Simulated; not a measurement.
# ScAl3 (Pm-3m): cost and accuracy of phonon frequencies, part 3 of 3

Which level is worth its cost for the vibrations of ScAl3 (Pm-3m)?

DFT PBEsol, scalar-relativistic, plane waves, PAW (the session's first sound run).

So far, highest optical mode at the zone centre (no LO-TO term) (cm⁻¹): step 4 (phonons at this level, cutoff 420 eV, level PBEsol, PAW) 338; step 6 (LDA, PAW, cell volume -2.9 %) 343; step 8 (PBE, PAW, cell volume +2.5 %) 329; step 10 (PBE+D3(BJ), PAW, cell volume -1.6 %) 351.

## 11. Relaxation at the next level, cutoff 500 eV, level r2SCAN, PAW

The meta-GGA r2SCAN uses the kinetic energy density and often gives cells nearer experiment than a GGA. The cell is relaxed at this level first, starting from the base cell; the level goes from PBEsol, PAW to r2SCAN, PAW, with a cutoff of 500 eV.

This step: DFT r2SCAN, scalar-relativistic, plane waves, PAW.

input.yaml

```yaml
crystal:
  lattice:
    - [4.0716013589, 0.0, 0.0]
    - [0.0, 4.0716013589, 0.0]
    - [0.0, 0.0, 4.0716013589]
  atoms:
    - { symbol: Sc, position: [0.0, 0.0, 0.0] }
    - { symbol: Al, position: [0.5, 0.0, 0.5] }
    - { symbol: Al, position: [0.0, 0.5, 0.5] }
    - { symbol: Al, position: [0.5, 0.5, 0.0] }
kpoints:
  mp_grid: { grid: [12, 12, 12] }
hamiltonian:
  xc: r2scan
scf:
  occupations: { method: methfessel_paxton, width: 0.2 }
output:
  forces: true
  stress: true
  eigenvalues: true
relax:
  adjacent_minimum: "off"
  f_tol: 0.001
  max_steps: 60
  cell: { stress_tol: 0.01 }
```

On the command line:

```sh
$ dft run input.yaml --threads 4 --pin off --max-ram 16384MiB --backend cpu --events-out ev --progress --plain --runs-dir out
```

Numbers of over 12 decimals in the logs are rounded to 6 here.

Output:

```text
[...]
Crystal: 4 atoms, lattice volume = 67.499 Å³
Basis set: ecut = 500 eV, 1743 PW (Γ), exchange–correlation on 120×120×120 points (64 copies of the dense FFT grid, shifted against one another)
Bands: 14, of which v1, the nominal top of the filled ones, is band 10 counted from 1 (9 counted from 0)
Symmetry: 48 space group operations
[...]
k-points: 84 of 1728
[...]
--- Relaxed structure (4 steps of the walk, 4 accepted, 1 SCFs on fresh bases) ---
[...]
cell:  # Å, volume = 68.2105 Å³
    - [4.085862, 0, 0]
    - [0, 4.085862, 0]
    - [0, 0, 4.085862]
  atoms:
    - { symbol: Sc, position: [0, 0, 0] }
    - { symbol: Al, position: [0.500000, 0, 0.500000] }
    - { symbol: Al, position: [0, 0.500000, 0.500000] }
    - { symbol: Al, position: [0.500000, 0.500000, 0] }
[key lines of the parts left out:]
SCF converged after 5 iterations
Free energy (F): -3763.767794 eV
Fermi energy:    9.331929 eV
P = ⅓ Tr σ = 0.0005 GPa (0.005 kbar)
```

Run time: 12 s. Hardware: 4 threads of Arm Neoverse V2, shared host; peak memory 0.54 GiB; 45 s of CPU time.

Step by step:

| step | energy less that of the first step (eV) | largest force component (eV/Å) | pressure (GPa) | volume (Å³) |
| --- | --- | --- | --- | --- |
| 1 | 0.0000 | 0.0000 | 1.01 | 67.50 |
| 2 | -0.0008 | 0.0000 | -0.71 | 68.74 |
| 3 | -0.0021 | 0.0000 | -0.01 | 68.22 |
| 4 | -0.0021 | 0.0000 | 0.00 | 68.21 |
| 5* | -0.0022 | 0.0000 | 0.00 | 68.21 |

Relaxation steps marked * repeat the geometry before them on a plane-wave basis chosen anew for their cell, so energy and pressure can jump there.

The run keeps the 48 symmetry operations that it works with, so distortions that break them were not tested.

| conventional cell, symmetrised | before | after | change |
| --- | --- | --- | --- |
| a (Å) | 4.072 | 4.086 | +0.4 % |
| b (Å) | 4.072 | 4.086 | +0.4 % |
| c (Å) | 4.072 | 4.086 | +0.4 % |
| volume (Å³/atom) | 16.87 | 17.05 | +1.1 % |

Final coordinates:

```xyz
4
Lattice="4.0859 0.0000 0.0000 0.0000 4.0859 0.0000 0.0000 0.0000 4.0859" Properties=species:S:1:pos:R:3 pbc="T T T"
Sc    0.0000    0.0000    0.0000
Al    2.0429    0.0000    2.0429
Al    0.0000    2.0429    2.0429
Al    2.0429    2.0429    0.0000
```

The volume is 17.05 Å³/atom, +1.1 % against the base level.

The cell grew by 1.1 % in volume.

## 12. Phonons at this level, cutoff 500 eV, level r2SCAN, PAW

Phonons at this level's own cell.

input.yaml, the sections that differ from step 11:

```yaml
crystal:
  lattice:
    - [4.0858621614, 0.0, 0.0]
    - [0.0, 4.0858621614, 0.0]
    - [0.0, 0.0, 4.0858621614]
  atoms:
    - { symbol: Sc, position: [0.0, 0.0, 0.0] }
    - { symbol: Al, position: [0.5, 0.0, 0.5] }
    - { symbol: Al, position: [0.0, 0.5, 0.5] }
    - { symbol: Al, position: [0.5, 0.5, 0.0] }
output:
  eigenvalues: true
phonons:
  method: dfpt
# kpoints, hamiltonian, scf: as in step 11
# relax: removed
```

Output:

```text
[...]
Crystal: 4 atoms, lattice volume = 68.210 Å³
Basis set: ecut = 500 eV, 1743 PW (Γ), exchange–correlation on 150×150×150 points (125 copies of the dense FFT grid, shifted against one another)
Bands: 14, of which v1, the nominal top of the filled ones, is band 10 counted from 1 (9 counted from 0)
Symmetry: 48 space group operations
k-points: 518 of 1728 (irreducible under 2 space group operations, time reversal used)
[...]
k-point 1: bands = [... 6 lower, 6.6468, 7.2995, 7.2995, 7.8003, 10.6727, 10.6727, 10.7434, 10.9131]
  k-point 2: bands = [... 6 lower, 6.7976, 7.3315, 7.3315, 8.3972, 10.5569, 10.5569, 10.8060, 11.5906]
  k-point 517: bands = [... 6 lower, 4.3019, 4.4720, 6.0215, 6.0215, 6.0215, 10.3837, 12.2009, 12.2009]
[...]
ASR residual: 7.567e-4 → 0.000e0 eV/Å²; symmetrization residual: 1.775e-5 eV/Å²
  ASR residual per site (eV/Å²): 7.57e-4 2.33e-5 2.33e-5 2.33e-5
[...]
[key lines of the parts left out:]
SCF converged after 10 iterations
Free energy (F): -3763.767794 eV
Fermi energy:    9.331929 eV
```

Run time: 2.2 min. Hardware: 4 threads; peak memory 2.9 GiB.

The highest optical mode at the zone centre (no LO-TO term) is 345.7 cm⁻¹, +7.8 cm⁻¹ against the base run, at a volume +1.1 % from the base. Acoustic zeros apart, the lowest mode solved is real, 246 cm⁻¹.

## 13. Comparing the runs

Times are for 4 threads of Arm Neoverse V2, shared host. Results by setting:

| no. | level | highest optical mode at the zone centre (no LO-TO term) (cm⁻¹) | volume per atom (Å³) | lowest optical zone-centre mode (cm⁻¹) | time | memory (GiB) |
| --- | --- | --- | --- | --- | --- | --- |
| 1 | PBEsol, PAW | 337.9 | 16.87 | 243.5 | 26 s | 1.3 |
| 2 | LDA, PAW | 342.8 | 16.39 | 248.2 | 26 s | 1.3 |
| 3 | PBE, PAW | 329.0 | 17.30 | 233.3 | 27 s | 1.3 |
| 4 | PBE+D3(BJ), PAW | 351.3 | 16.60 | 250.0 | 27 s | 1.3 |
| 5 | r2SCAN, PAW | 345.7 | 17.05 | 246.0 | 2.2 min | 2.9 |

## 14. The ladder

All rungs together, with their cost.

Cost is the CPU time of the rung's last relaxation and its phonon run. Ladder, by row:

| level | volume (Å³/atom) | gap on mesh (eV) | highest optical mode at Γ (cm⁻¹) | lowest solved mode, acoustic zeros apart (cm⁻¹) | highest frequency (cm⁻¹) | zero-point energy (eV/cell) | mean ε∞ | core-minutes |
| --- | --- | --- | --- | --- | --- | --- | --- | --- |
| PBEsol, PAW | 16.88 | 0 | 337.9 | 243.5 | – | – | – | 1.9 |
| LDA, PAW | 16.39 | 0 | 342.8 | 248.2 | – | – | – | 2.1 |
| PBE, PAW | 17.3 | 0 | 329 | 233.3 | – | – | – | 2.2 |
| PBE+D3(BJ), PAW | 16.6 | 0 | 351.3 | 250 | – | – | – | 2.1 |
| r2SCAN, PAW | 17.05 | 0 | 345.7 | 246 | – | – | – | 9.2 |

## 15. Results

```json
{"highest optical mode at the zone centre (no LO-TO term), PBEsol, PAW": "338 cm⁻¹", "highest optical mode at the zone centre (no LO-TO term), LDA, PAW": "343 cm⁻¹", "highest optical mode at the zone centre (no LO-TO term), PBE, PAW": "329 cm⁻¹", "highest optical mode at the zone centre (no LO-TO term), PBE+D3(BJ), PAW": "351 cm⁻¹", "highest optical mode at the zone centre (no LO-TO term), r2SCAN, PAW": "346 cm⁻¹"}
```

**Reading.** By the CPU time of the phonon run, the cheapest rung within 2 % of the dearest one (r2SCAN, PAW, 346 cm⁻¹) in this frequency is LDA, PAW (343 cm⁻¹). Cost alone does not say which rung is right; that takes a measurement or a higher method. Across the rungs the highest optical mode at the zone centre (no LO-TO term) spans 329 cm⁻¹ (PBE, PAW) to 351 cm⁻¹ (PBE+D3(BJ), PAW), a spread of 6.6 % of the base value, while the cell spans 16.39 (LDA, PAW) to 17.30 Å³/atom (PBE, PAW). The phonon runs cost from 98 s (LDA, PAW) to 8.5 min (r2SCAN, PAW) of CPU time. The lowest optical mode at Γ spans 233 cm⁻¹ (PBE, PAW) to 250 cm⁻¹ (PBE+D3(BJ), PAW). With no gap, or one that is small against the smearing, the frequencies hang on the k mesh and the smearing, most of all near Kohn anomalies. In the phonons the program treats the change of the C6 weights of the dispersion term with coordination only in part. These are harmonic frequencies at zero temperature: anharmonic shifts, linewidths and thermal expansion are left out.

[Logs are printed without paths, hosts, clocks, repeated set-up lines and the standing remarks that a program may print on its own settings, such as how far it seeks lower states.]

[Hosts, paths, dates, database ids (printed as entryN), source tags and the programs' standing remarks are cut or masked in the printed files.]
